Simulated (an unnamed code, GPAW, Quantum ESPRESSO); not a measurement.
# Bands by layer and vacuum level of monolayer Sc2CCl2, part 2 of 7

Aim: the bands that angle-resolved photoemission would see on monolayer Sc2CCl2, and the vacuum level.

unnamed code, Quantum ESPRESSO 7.5 and GPAW 26.7.0; DFT, LDA, plane-wave PAW, default files, scalar-relativistic (the session's first sound run).

So far, gap on the k-mesh (eV): step 2 (the crystal that the slab is cut from) 0.785.

## 3. Relaxing the atoms

System of this step: Sc2CCl2. The cell holds 5 atoms: 2 Cl, 2 Sc and 1 C. Cell: a = 3.444 Å, b = 3.444 Å, c = 20.791 Å, α = 90.0°, β = 90.0°, γ = 120.0°. It derives from Sc2CCl2. How the cell was made: sheets cut from a layered crystal; 1 sheet. Regions: L1, 1 atom (1 Cl); L2, 1 atom (1 Sc); L3, 1 atom (1 C); in, 1 atom (1 Sc); rest, 1 atom (1 Cl). Vacuum lies along c.

Levels and vacuum steps follow bond lengths, so the atoms are relaxed first. A dispersion term is on. Its parameters are those fitted for PBE, a rough choice beside LDA, which binds strongly by itself.

Contents of input.yaml:

```yaml
crystal:
  lattice:
    - [3.443929292, 0.0, 0.0]
    - [-1.721964646, 2.982530256, 0.0]
    - [0.0, 0.0, 20.7910385691]
  atoms:
    - { symbol: Cl, position: [0.333333333, 0.666666667, 0.63926766] }
    - { symbol: Sc, position: [0.666666667, 0.333333333, 0.559165816] }
    - { symbol: C, position: [0.0, 0.0, 0.5] }
    - { symbol: Sc, position: [0.333333333, 0.666666667, 0.440834184] }
    - { symbol: Cl, position: [0.666666667, 0.333333333, 0.36073234] }
kpoints:
  mp_grid: { grid: [6, 6, 1] }
scf:
  occupations: { method: fermi_dirac, width: 0.02 }
  n_extra_bands: 8
hamiltonian:
  xc: lda
  pseudopotentials: { kind: paw }
  dispersion: d3bj
output:
  forces: true
  write_potential: true
  volumetric_format: []
relax:
  f_tol: 0.03
  max_steps: 45
  cell: { fix: [c, alpha, beta] }
```

On the command line:

```sh
> dft run input.yaml --threads 8 --pin off --max-ram 14336MiB --backend cpu --events-out ev --progress --plain --runs-dir out
```

Numbers of over 12 decimals in the logs are rounded to 6 here.

The program printed:

```text
Warning: the engine holds no damping parameters fitted to this dispersion correction and functional, so the run takes those fitted to pbe (hamiltonian.dispersion, under Limitations)
[...]
Crystal: 5 atoms, lattice volume = 213.558 Å³
Basis set: ecut = 420 eV, 4113 PW (Γ)
Bands: 28, of which v1, the nominal top of the filled ones, is band 20 counted from 1 (19 counted from 0)
Symmetry: 12 space group operations
[...]
k-points: 7 of 36
[...]
SCF iter   1: F=—  HF=-6518.404716 eV  |F-HF|=—  |Δ(HF+E_count)|=         —  Δρ=4.55e-3  dr2=1.01e-1  ethr=1.77e-3  ⟨swp⟩=7.3  Hψ=965  notcnv=0
[...]
SCF iter   8: F=-6518.385194 eV  HF=-6518.385194 eV  |F-HF|=2.08e-9  |Δ(HF+E_count)|=   2.70e-7  Δρ=4.91e-6  dr2=2.52e-8  ethr=2.50e-10  ⟨swp⟩=9.1  Hψ=1432  notcnv=0
SCF 1 converged in 8 iterations: F = -6518.385194 eV  dr2 = 2.52e-8
[...]
relax step   1: F+E_penalty+E_count = -6518.38519401 eV  Δ(F+E_penalty+E_count) = +0.000e0 eV  max|allowed force component| = 5.604e-1 eV/Å  Δτ_max = 0.0000 Å  P = -3.299 GPa  Ω = 213.558 Å³  fix = [c, alpha, beta]  reactions: c -2.702 GPa  (8 SCF iters, dr2 threshold 1.00e-7 eV, accepted)
Crystal: 5 atoms, lattice volume = 198.208 Å³
Basis set: ecut = 420 eV, 3921 PW (Γ)
[...]
iter 1 solved again at ethr=1.45e-3 eV; its pass at ethr=3.10e-3 eV (dr2=5.82e-1 eV) is discarded
[...]
SCF iter   8: F=-6518.553941 eV  HF=-6518.553941 eV  |F-HF|=5.16e-8  |Δ(HF+E_count)|=   3.19e-7  Δρ=6.35e-6  dr2=8.42e-8  ethr=1.25e-9  ⟨swp⟩=11.3  Hψ=1458  notcnv=0
SCF 2 converged in 8 iterations: F = -6518.553941 eV  dr2 = 8.42e-8
relax step   2: F+E_penalty+E_count = -6518.55394064 eV  Δ(F+E_penalty+E_count) = -1.687e-1 eV  max|allowed force component| = 5.485e-1 eV/Å  Δτ_max = 0.0836 Å  P = +1.159 GPa  Ω = 198.208 Å³  energy of the carried Pulay correction = +3.083e-3 eV  fix = [c, alpha, beta]  reactions: c +1.553 GPa  (8 SCF iters, dr2 threshold 5.00e-7 eV, accepted)
Crystal: 5 atoms, lattice volume = 197.030 Å³
Basis set: ecut = 420 eV, 3909 PW (Γ)
[...]
SCF iter   8: F=-6518.551557 eV  HF=-6518.551557 eV  |F-HF|=4.96e-8  |Δ(HF+E_count)|=   1.43e-7  Δρ=4.95e-6  dr2=6.29e-8  ethr=1.25e-9  ⟨swp⟩=10.6  Hψ=1300  notcnv=0
SCF 3 converged in 8 iterations: F = -6518.551557 eV  dr2 = 6.29e-8
relax step   3: F+E_penalty+E_count = -6518.55155706 eV  Δ(F+E_penalty+E_count) = +2.384e-3 eV  max|allowed force component| = 5.773e-1 eV/Å  Δτ_max = 0.0803 Å  P = -0.078 GPa  Ω = 197.030 Å³  energy of the carried Pulay correction = +3.329e-3 eV  fix = [c, alpha, beta]  (8 SCF iters, dr2 threshold 5.00e-7 eV, rejected (line search))
[...]
relax step   4: F+E_penalty+E_count = -6518.57821447 eV  Δ(F+E_penalty+E_count) = -2.427e-2 eV  max|allowed force component| = 2.086e-2 eV/Å  Δτ_max = 0.0314 Å  P = -0.138 GPa  Ω = 200.940 Å³  energy of the carried Pulay correction = +2.518e-3 eV  fix = [c, alpha, beta]  reactions: c -0.062 GPa  (10 SCF iters, accepted)
[...]
relax step   5: F+E_penalty+E_count = -6518.57871545 eV  Δ(F+E_penalty+E_count) = -5.010e-4 eV  max|allowed force component| = 3.558e-3 eV/Å  Δτ_max = 0.0018 Å  P = -0.001 GPa  Ω = 200.245 Å³  energy of the carried Pulay correction = +2.661e-3 eV  fix = [c, alpha, beta]  reactions: c -0.016 GPa  (6 SCF iters, dr2 threshold 7.79e-8 eV, accepted)
[...]
SCF iter   7: F=-6518.576849 eV  HF=-6518.576849 eV  |F-HF|=1.73e-11  |Δ(HF+E_count)|=  1.65e-10  Δρ=1.44e-7  dr2=2.11e-11  ethr=1.00e-12  ⟨swp⟩=7.4  Hψ=1006  notcnv=0
SCF 6 converged in 7 iterations: F = -6518.576849 eV  dr2 = 2.11e-11
relax step   6: F+E_penalty+E_count = -6518.57684906 eV  Δ(F+E_penalty+E_count) = +1.866e-3 eV  max|allowed force component| = 3.818e-3 eV/Å  Δτ_max = 0.0000 Å  P = -0.015 GPa  Ω = 200.245 Å³  fix = [c, alpha, beta]  reactions: c -0.025 GPa  stress off target by 1.04e-2 GPa on what of the cell is left free  SCF on the basis re-selected at this cell (its energy is not comparable with the rows above)  (7 SCF iters)
basis re-selected at this cell: Δ(F+E_penalty+E_count) = +1.866e-3 eV, ΔP = -0.014 GPa vs the last step (what re-selecting the basis moved, of the pressure what is left beyond the Pulay correction that the steps carried, after the strain that the cell walked since its last selection, with what the two solves' SCF thresholds leave and, on support functions, any second-order correction that the steps lacked; it is no m [...]
WARN: The output density's exchange-correlation potential varies sharply where the density is thin. Do not read a vacuum level from v_tot or v_xc, or from such a field of the output density. On a cell that repeats whose density bears no net charge and no dipole along the vacuum's axis use v_es (v_loc + v_h of the components); under efield.dipole_correction with no amplitude use v_es + v_field, which holds any externa [...]
SCF converged after 7 iterations
Free energy (F): -6518.576849 eV
[...]
Internal energy: -6518.576849 eV  (E = F + TS)
E sigma→0 (E₀):  -6518.576849 eV
Fermi energy:    0.217564 eV
[...]
--- Forces (eV/Å), atoms counted from 1 ---
  atom   1  Cl     0.00000000     0.00000000    -0.00208291
  atom   2  Sc     0.00000000    -0.00000000    -0.00381774
  atom   3  C      0.00000000    -0.00000000     0.00000000
  atom   4  Sc    -0.00000000     0.00000000     0.00381774
  atom   5  Cl    -0.00000000    -0.00000000     0.00208291
  max |Σ_I F_I| component: 1.39e-17 eV/Å
--- Stress (GPa, compression-positive) ---
       -0.010414       0.000000      -0.000000
       -0.000000      -0.010414      -0.000000
       -0.000000      -0.000000      -0.024581
  P = ⅓ Tr σ = -0.0151 GPa (-0.151 kbar)
--- Band table (eV; the first three rows and the last of 7) ---
  k-point 0: bands = [... 16 lower, -2.3658, -1.1619, -0.1054, -0.1054, 2.3891, 2.3891, 2.5777, 3.9477, ... 4 higher]
  k-point 1: bands = [... 16 lower, -2.5386, -1.0653, -0.8631, -0.3160, 1.8163, 2.8564, 2.9113, 3.7708, ... 4 higher]
  k-point 2: bands = [... 16 lower, -2.8616, -1.6139, -1.0223, -0.4235, 0.9152, 3.6344, 3.7916, 3.8600, ... 4 higher]
  k-point 6: bands = [... 16 lower, -3.7015, -1.6983, -1.6983, -0.7889, 2.9145, 3.3282, 3.3282, 4.3353, ... 4 higher]
--- Relaxed structure (5 steps of the walk, 4 accepted, 1 SCFs on fresh bases) ---
  F+E_penalty+E_count = -6518.57684906 eV   max|allowed force component| = 3.818e-3 eV/Å   (the final SCF, on the basis selected at the relaxed cell)
  cell:  # Å, volume = 200.2451 Å³
    - [3.334860, 0, 0]
    - [-1.667430, 2.888073, 0]
    - [0, 0, 20.7910385691]
  atoms:
    - { symbol: Cl, position: [0.333333, 0.666667, 0.636849] }
    - { symbol: Sc, position: [0.666667, 0.333333, 0.558225] }
    - { symbol: C, position: [0, 0, 0.5] }
    - { symbol: Sc, position: [0.333333, 0.666667, 0.441775] }
    - { symbol: Cl, position: [0.666667, 0.333333, 0.363151] }
```

Elapsed: 2.4 s, on 8 threads of Arm Neoverse V2, shared host; peak memory 0.55 GiB.

The steps of the relaxation:

| step | energy less that of the first step (eV) | largest force component (eV/Å) | pressure (GPa) | volume (Å³) |
| --- | --- | --- | --- | --- |
| 1 | 0.0000 | 0.5604 | -3.30 | 213.56 |
| 2 | -0.1687 | 0.5485 | 1.16 | 198.21 |
| 3 | -0.1664 | 0.5773 | -0.08 | 197.03 |
| 4 | -0.1930 | 0.0209 | -0.14 | 200.94 |
| 5 | -0.1935 | 0.0036 | 0.00 | 200.25 |
| 6* | -0.1917 | 0.0038 | -0.02 | 200.25 |

Relaxation steps marked * repeat the geometry before them on a plane-wave basis chosen anew for their cell, so energy and pressure can jump there. Relaxation step 3 was tried and not accepted.

The run keeps the 12 symmetry operations that it works with, so distortions that break them were not tested.

| cell as run | before | after | change |
| --- | --- | --- | --- |
| a (Å) | 3.444 | 3.335 | -3.2 % |
| b (Å) | 3.444 | 3.335 | -3.2 % |

The atoms that moved most (Å, along periodic axes as changes of fractional coordinates times the final cell, across vacuum about the mean position):

| atom | dx | dy | dz | length |
| --- | --- | --- | --- | --- |
| Cl5 | 0.000 | 0.000 | 0.050 | 0.050 |
| Cl1 | 0.000 | 0.000 | -0.050 | 0.050 |
| Sc2 | 0.000 | 0.000 | -0.020 | 0.020 |
| Sc4 | 0.000 | 0.000 | 0.020 | 0.020 |

Final coordinates:

```cif
data_structure
_symmetry_space_group_name_H-M 'P 1'
_symmetry_Int_Tables_number 1
_cell_length_a 3.3349
_cell_length_b 3.3349
_cell_length_c 20.7910
_cell_angle_alpha 90.000
_cell_angle_beta 90.000
_cell_angle_gamma 120.000
_cell_volume 200.25
loop_
_atom_site_label
_atom_site_type_symbol
_atom_site_fract_x
_atom_site_fract_y
_atom_site_fract_z
_atom_site_occupancy
Cl1 Cl 0.33333 0.66667 0.63685 1
Sc2 Sc 0.66667 0.33333 0.55822 1
C3 C 0.00000 0.00000 0.50000 1
Sc4 Sc 0.33333 0.66667 0.44178 1
Cl5 Cl 0.66667 0.33333 0.36315 1
```

A gap read on the k-mesh alone can miss the band edges.

Numbers from this step:

```yaml
free_energy: -6518.5768 eV
fermi_energy: 0.2176 eV
pressure: -0.01514 GPa
gap_on_the_k_mesh: 0.6540 eV
ionisation_potential_upper_face: 6.006 eV
upper_vacuum_level_less_the_lowest_empty_level_kohn_sham_affinity: 5.352 eV
ionisation_potential_lower_face: 6.006 eV
```

The relaxation ends with a largest force component of 0.0038 eV/Å.

## 4. Layer-resolved bands, DOS and potential

The main run: bands along the zone's path, the projected DOS and the planar potential.

Contents of input.yaml:

```yaml
crystal:
  lattice:
    - [3.3348596504, 0.0, 0.0]
    - [-1.6674298252, 2.8880731753, 0.0]
    - [0.0, 0.0, 20.7910385691]
  atoms:
    - { symbol: Cl, position: [0.3333333333, 0.6666666667, 0.6368487196] }
    - { symbol: Sc, position: [0.6666666667, 0.3333333333, 0.5582246594] }
    - { symbol: C, position: [0.0, 0.0, 0.5] }
    - { symbol: Sc, position: [0.3333333333, 0.6666666667, 0.4417753406] }
    - { symbol: Cl, position: [0.6666666667, 0.3333333333, 0.3631512804] }
kpoints:
  mp_grid: { grid: [12, 12, 1] }
scf:
  occupations: { method: fermi_dirac, width: 0.02 }
  n_extra_bands: 8
hamiltonian:
  xc: lda
  pseudopotentials: { kind: paw }
output:
  forces: true
  write_potential: true
  volumetric_format: []
  efg: { contact_densities: true }
  dos:
    projected: true
    de: 0.05
    e_range: [-30, 12]
    method: { smearing: { sigma: 0.12, scheme: gaussian } }
  eigenstates:
    kpoints:
      - [0.33333333, 0.33333333, 0.0]
      - [0.31666667, 0.31666667, 0.0]
      - [0.3, 0.3, 0.0]
      - [0.28333333, 0.28333333, 0.0]
      - [0.26666667, 0.26666667, 0.0]
      - [0.25, 0.25, 0.0]
      # [... 40 more points ...]
      - [0.36666667, 0.26666667, 0.0]
      - [0.35, 0.3, 0.0]
    e_range: [-8.0, 6.0]
    unfold:
      supercell_matrix: [[1, 0, 0], [0, 1, 0], [0, 0, 1]]
      layers:
        axis: 3
        edges: [0.168342, 0.445158, 0.470417, 0.529583, 0.554842, 0.831658]
```

The program printed:

```text
[...]
Crystal: 5 atoms, lattice volume = 200.245 Å³
Basis set: ecut = 420 eV, 3969 PW (Γ)
Bands: 28, of which v1, the nominal top of the filled ones, is band 20 counted from 1 (19 counted from 0)
Symmetry: 12 space group operations
[...]
k-points: 19 of 144
[...]
SCF iter   1: F=—  HF=-6517.271514 eV  |F-HF|=—  |Δ(HF+E_count)|=         —  Δρ=4.73e-3  dr2=1.04e-1  ethr=1.77e-3  ⟨swp⟩=6.9  Hψ=2642  notcnv=0  defer=1
[...]
SCF iter   9: F=-6517.252827 eV  HF=-6517.252827 eV  |F-HF|=3.24e-9  |Δ(HF+E_count)|=   2.63e-7  Δρ=1.33e-6  dr2=3.91e-9  ethr=2.50e-10  ⟨swp⟩=16.6  Hψ=4702  notcnv=0
SCF 1 converged in 9 iterations: F = -6517.252827 eV  dr2 = 3.91e-9
[...]
NSCF: frozen V_eff on 48 k-points
[...]
SCF converged after 9 iterations
Free energy (F): -6517.252827 eV
[...]
Internal energy: -6517.252827 eV  (E = F + TS)
E sigma→0 (E₀):  -6517.252827 eV
Fermi energy:    0.215695 eV
[...]
--- Forces (eV/Å), atoms counted from 1 ---
  atom   1  Cl     0.00000000    -0.00000000     0.09404177
  atom   2  Sc     0.00000000     0.00000000     0.10002766
  atom   3  C      0.00000000     0.00000000     0.00000000
  atom   4  Sc     0.00000000    -0.00000000    -0.10002766
  atom   5  Cl     0.00000000     0.00000000    -0.09404177
  max |Σ_I F_I| component: 2.78e-17 eV/Å
[...]
atom   1  Cl V_zz =    +1.291966   η = 0.0000   by run symmetry: allowed
            electrostatic potential = -1769.073831 V   contact ρ = 23905.475682 e/Å³
  atom   2  Sc V_zz =    +0.072946   η = 0.0000   by run symmetry: allowed
            electrostatic potential = -2360.661262 V   contact ρ = 48233.426790 e/Å³
  atom   3  C  V_zz =    +0.107690   η = 0.0000   by run symmetry: allowed
            electrostatic potential = -408.807834 V   contact ρ = 852.953849 e/Å³
  atom   4  Sc V_zz =    +0.072946   η = 0.0000   by run symmetry: allowed
            electrostatic potential = -2360.661262 V   contact ρ = 48233.426790 e/Å³
  atom   5  Cl V_zz =    +1.291966   η = 0.0000   by run symmetry: allowed
            electrostatic potential = -1769.073831 V   contact ρ = 23905.475682 e/Å³
--- Band table (eV; the first three rows and the last of 19) ---
  k-point 0: bands = [... 16 lower, -2.3669, -1.1654, -0.1120, -0.1120, 2.3914, 2.3914, 2.5804, 3.9505, ... 4 higher]
  k-point 1: bands = [... 16 lower, -2.4134, -1.1111, -0.3825, -0.1856, 2.2400, 2.5234, 2.6726, 3.8452, ... 4 higher]
  k-point 2: bands = [... 16 lower, -2.5397, -1.0691, -0.8691, -0.3226, 1.8182, 2.8585, 2.9133, 3.7726, ... 4 higher]
  k-point 18: bands = [... 16 lower, -3.7021, -1.7041, -1.7041, -0.7940, 2.9165, 3.3287, 3.3287, 4.3373, ... 4 higher]
```

Elapsed: 2.5 s, on 8 threads; peak memory 0.73 GiB.

Numbers from this step:

```
free energy                                                         : -6517.2528 eV
Fermi energy                                                        : 0.2157 eV
gap on the k-mesh                                                   : 0.6623 eV
share of occupied states in no projected shell                      : 0.0041 of the occupied states in the window
ionisation potential, upper face                                    : 6.012 eV
upper vacuum level less the lowest empty level (Kohn–Sham affinity) : 5.350 eV
ionisation potential, lower face                                    : 6.012 eV
```

A(k,E), total over k along the path and E. Zero: valence-band maximum.

Ten even steps from '0' (0.0 eV⁻¹) to '9' (5.8 eV⁻¹), each cell a mean:
```
120123355679997655576322334431
520000012200000135410000000025
245311001244445530000000000022
000244444444443200000000000110
000000110000000022000000002100
000000000000000000221000020000
000000000000000000001222200000
000000000013431000000000000000
000000123442124432222222210000
223455445422222454322322345322
433223210000100001222000000234
122100000001110000001222222221
000000135689999654321000000000
000014533520002531234555530000
555762133100000023211233369655
356446863222222235754332222553
853455222221112232253000000148
122200000001111000002543345421
000000000000000000000012210000
000000000000000000000000000000
000000000000000000000000000000
000000000000000000000000000000
```
Columns: k along the path (Å⁻¹) from 0 to 2.97; rows upwards: E (eV) from -7.37 to 4.06.

A(k,E), top over k along the path and E. Zero: valence-band maximum.

Ten even steps from '_' (0.01 eV⁻¹) to '@' (2.61 eV⁻¹), each cell a mean:
```
....__....::::--====++******++====----====::::..::::::::::__
--..____________....____________..----..________________..--
..::--::..________..------------::______________________....
______..::::::::::::::::::::::..______________________..____
________________________________....________________..______
____________________________________....__________..________
________________________________________..........__________
______________________......________________________________
__________________......____....____________________________
____............::..............::......................____
____________________________________________________________
______________________..::..________________________________
____________..--++**@@@@@@@@@@**++==--::..__________________
________..++++----++::______::++==::::==++++++++++--________
++++++%%**::..==--..____________--==::....::------**@@##++++
--++**==++**%%**--::::::::::::::--++##++==--::::::::::++++--
@@++--==++++::::::::::......::::::::::++--____________..++@@
..::--::..____________......____________--++==----==++++::..
____________________________________________..::::..________
____________________________________________________________
____________________________________________________________
____________________________________________________________
```
Columns: k along the path (Å⁻¹) from 0 to 2.97; rows upwards: E (eV) from -7.37 to 4.06.

A(k,E), middle over k along the path and E. Zero: valence-band maximum.

Values in eV⁻¹, 12 rows by 16 columns, each cell a mean:
```
0.32 0.06 0.09 0.16 0.30 0.30 0.35 0.32 0.28 0.42 0.38 0.21 0.18 0.19 0.23 0.37
0.20 0.34 0.29 0.20 0.24 0.43 0.48 0.46 0.30 0.08 0.02 0.01 0.01 0.01 0.07 0.15
0.01 0.02 0.08 0.17 0.13 0.05 0.04 0.05 0.15 0.17 0.05 0.02 0.02 0.09 0.15 0.01
0.01 0.02 0.02 0.02 0.03 0.05 0.08 0.06 0.04 0.05 0.17 0.21 0.21 0.16 0.02 0.01
0.17 0.12 0.13 0.44 0.65 0.96 0.92 0.94 0.80 0.59 0.60 0.62 0.65 0.42 0.15 0.17
1.03 1.05 1.25 0.96 0.70 0.30 0.24 0.26 0.53 0.79 0.76 0.44 0.33 0.56 0.88 1.01
0.41 0.42 0.13 0.05 0.05 0.09 0.13 0.11 0.06 0.05 0.10 0.44 0.52 0.52 0.53 0.43
0.03 0.03 0.04 0.04 0.06 0.06 0.04 0.04 0.06 0.06 0.05 0.05 0.06 0.06 0.04 0.03
0.06 0.08 0.10 0.12 0.09 0.07 0.07 0.07 0.08 0.10 0.11 0.08 0.07 0.07 0.06 0.06
0.02 0.04 0.02 0.01 0.02 0.05 0.05 0.05 0.03 0.01 0.03 0.06 0.06 0.05 0.04 0.03
0.00 0.00 0.00 0.00 0.00 0.00 0.00 0.00 0.00 0.00 0.00 0.01 0.01 0.01 0.00 0.00
0.00 0.00 0.00 0.00 0.00 0.00 0.00 0.00 0.00 0.00 0.00 0.00 0.00 0.00 0.00 0.00
```
Columns: k along the path (Å⁻¹) from 0 to 2.97; rows upwards: E (eV) from -7.37 to 4.06.

Peaks of A(k,E) at the labelled points: for each region the eleven nearest the zero at most, each over 6 % of that point's highest, and the highest may be left out; weight and spread sum the levels within three half widths or 0.3 eV, so near peaks share levels. Peaks of the spectral function, the first 40 of 67 rows:

| point | weight on | E (eV) | A (1/eV) | weight near the peak | rms spread of levels (eV) |
| --- | --- | --- | --- | --- | --- |
| K | total | -4.63 | 8.639 | 4 | 0.135 |
| K | total | -4.37 | 8.595 | 4 | 0.135 |
| K | total | -3.59 | 8.103 | 2 | 0 |
| K | total | -1.59 | 8.019 | 2 | 0 |
| K | total | -0.67 | 4.003 | 1 | 0 |
| K | total | 3.03 | 4.309 | 1 | 0 |
| K | total | 3.45 | 8.111 | 2 | 0 |
| K | top | -4.63 | 4.169 | 1.928 | 0.135 |
| K | top | -4.37 | 4.128 | 1.928 | 0.135 |
| K | top | -3.59 | 3.835 | 0.948 | 0 |
| K | top | -1.59 | 0.73 | 0.179 | 0 |
| K | top | -0.67 | 0.639 | 0.159 | 0 |
| K | top | 3.03 | 1.338 | 0.315 | 0 |
| K | top | 3.45 | 2.033 | 0.498 | 0 |
| K | middle | -1.59 | 5.181 | 1.299 | 0 |
| K | middle | -0.67 | 1.301 | 0.322 | 0 |
| K | middle | 3.03 | 0.504 | 0.11 | 0 |
| K | middle | 3.45 | 1.643 | 0.41 | 0 |
| Γ | total | -4.85 | 4.025 | 1 | 0 |
| Γ | total | -3.85 | 4.022 | 1 | 0 |
| Γ | total | -2.49 | 8.77 | 4 | 0.116 |
| Γ | total | -2.25 | 8.83 | 4 | 0.116 |
| Γ | total | -1.05 | 4.099 | 1 | 0 |
| Γ | total | 0.01 | 7.948 | 2 | 0 |
| Γ | total | 2.51 | 8.63 | 3 | 0.089 |
| Γ | total | 2.69 | 5.306 | 3 | 0.089 |
| Γ | total | 4.07 | 17.57 | 5 | 0.039 |
| Γ | top | -4.85 | 1.673 | 0.416 | 0 |
| Γ | top | -3.85 | 1.849 | 0.461 | 0 |
| Γ | top | -2.49 | 3.837 | 1.838 | 0.116 |
| Γ | top | -2.25 | 4.238 | 1.838 | 0.116 |
| Γ | top | -1.05 | 0.977 | 0.235 | 0 |
| Γ | top | 0.01 | 1.345 | 0.336 | 0 |
| Γ | top | 2.51 | 2.319 | 0.838 | 0.091 |
| Γ | top | 2.69 | 1.578 | 0.838 | 0.091 |
| Γ | top | 4.07 | 5.304 | 1.518 | 0.04 |
| Γ | middle | -4.85 | 0.232 | 0.057 | 0 |
| Γ | middle | -3.85 | 0.265 | 0.066 | 0 |
| Γ | middle | -2.49 | 0.589 | 0.153 | 0.049 |
| Γ | middle | -1.05 | 1 | 0.245 | 0 |

[end of part 2 of 7]

[Logs are printed without paths, hosts, clocks, repeated set-up lines and the standing remarks that a program may print on its own settings, such as how far it seeks lower states.]

[Hosts, paths, dates, database ids (printed as entryN), source tags and the programs' standing remarks are cut or masked in the printed files.]

[Maps of the electrostatic potential energy from the unnamed code leave out the sawtooth potential of an applied field or a dipole correction, so their vacuum need not be flat; work functions include it.]
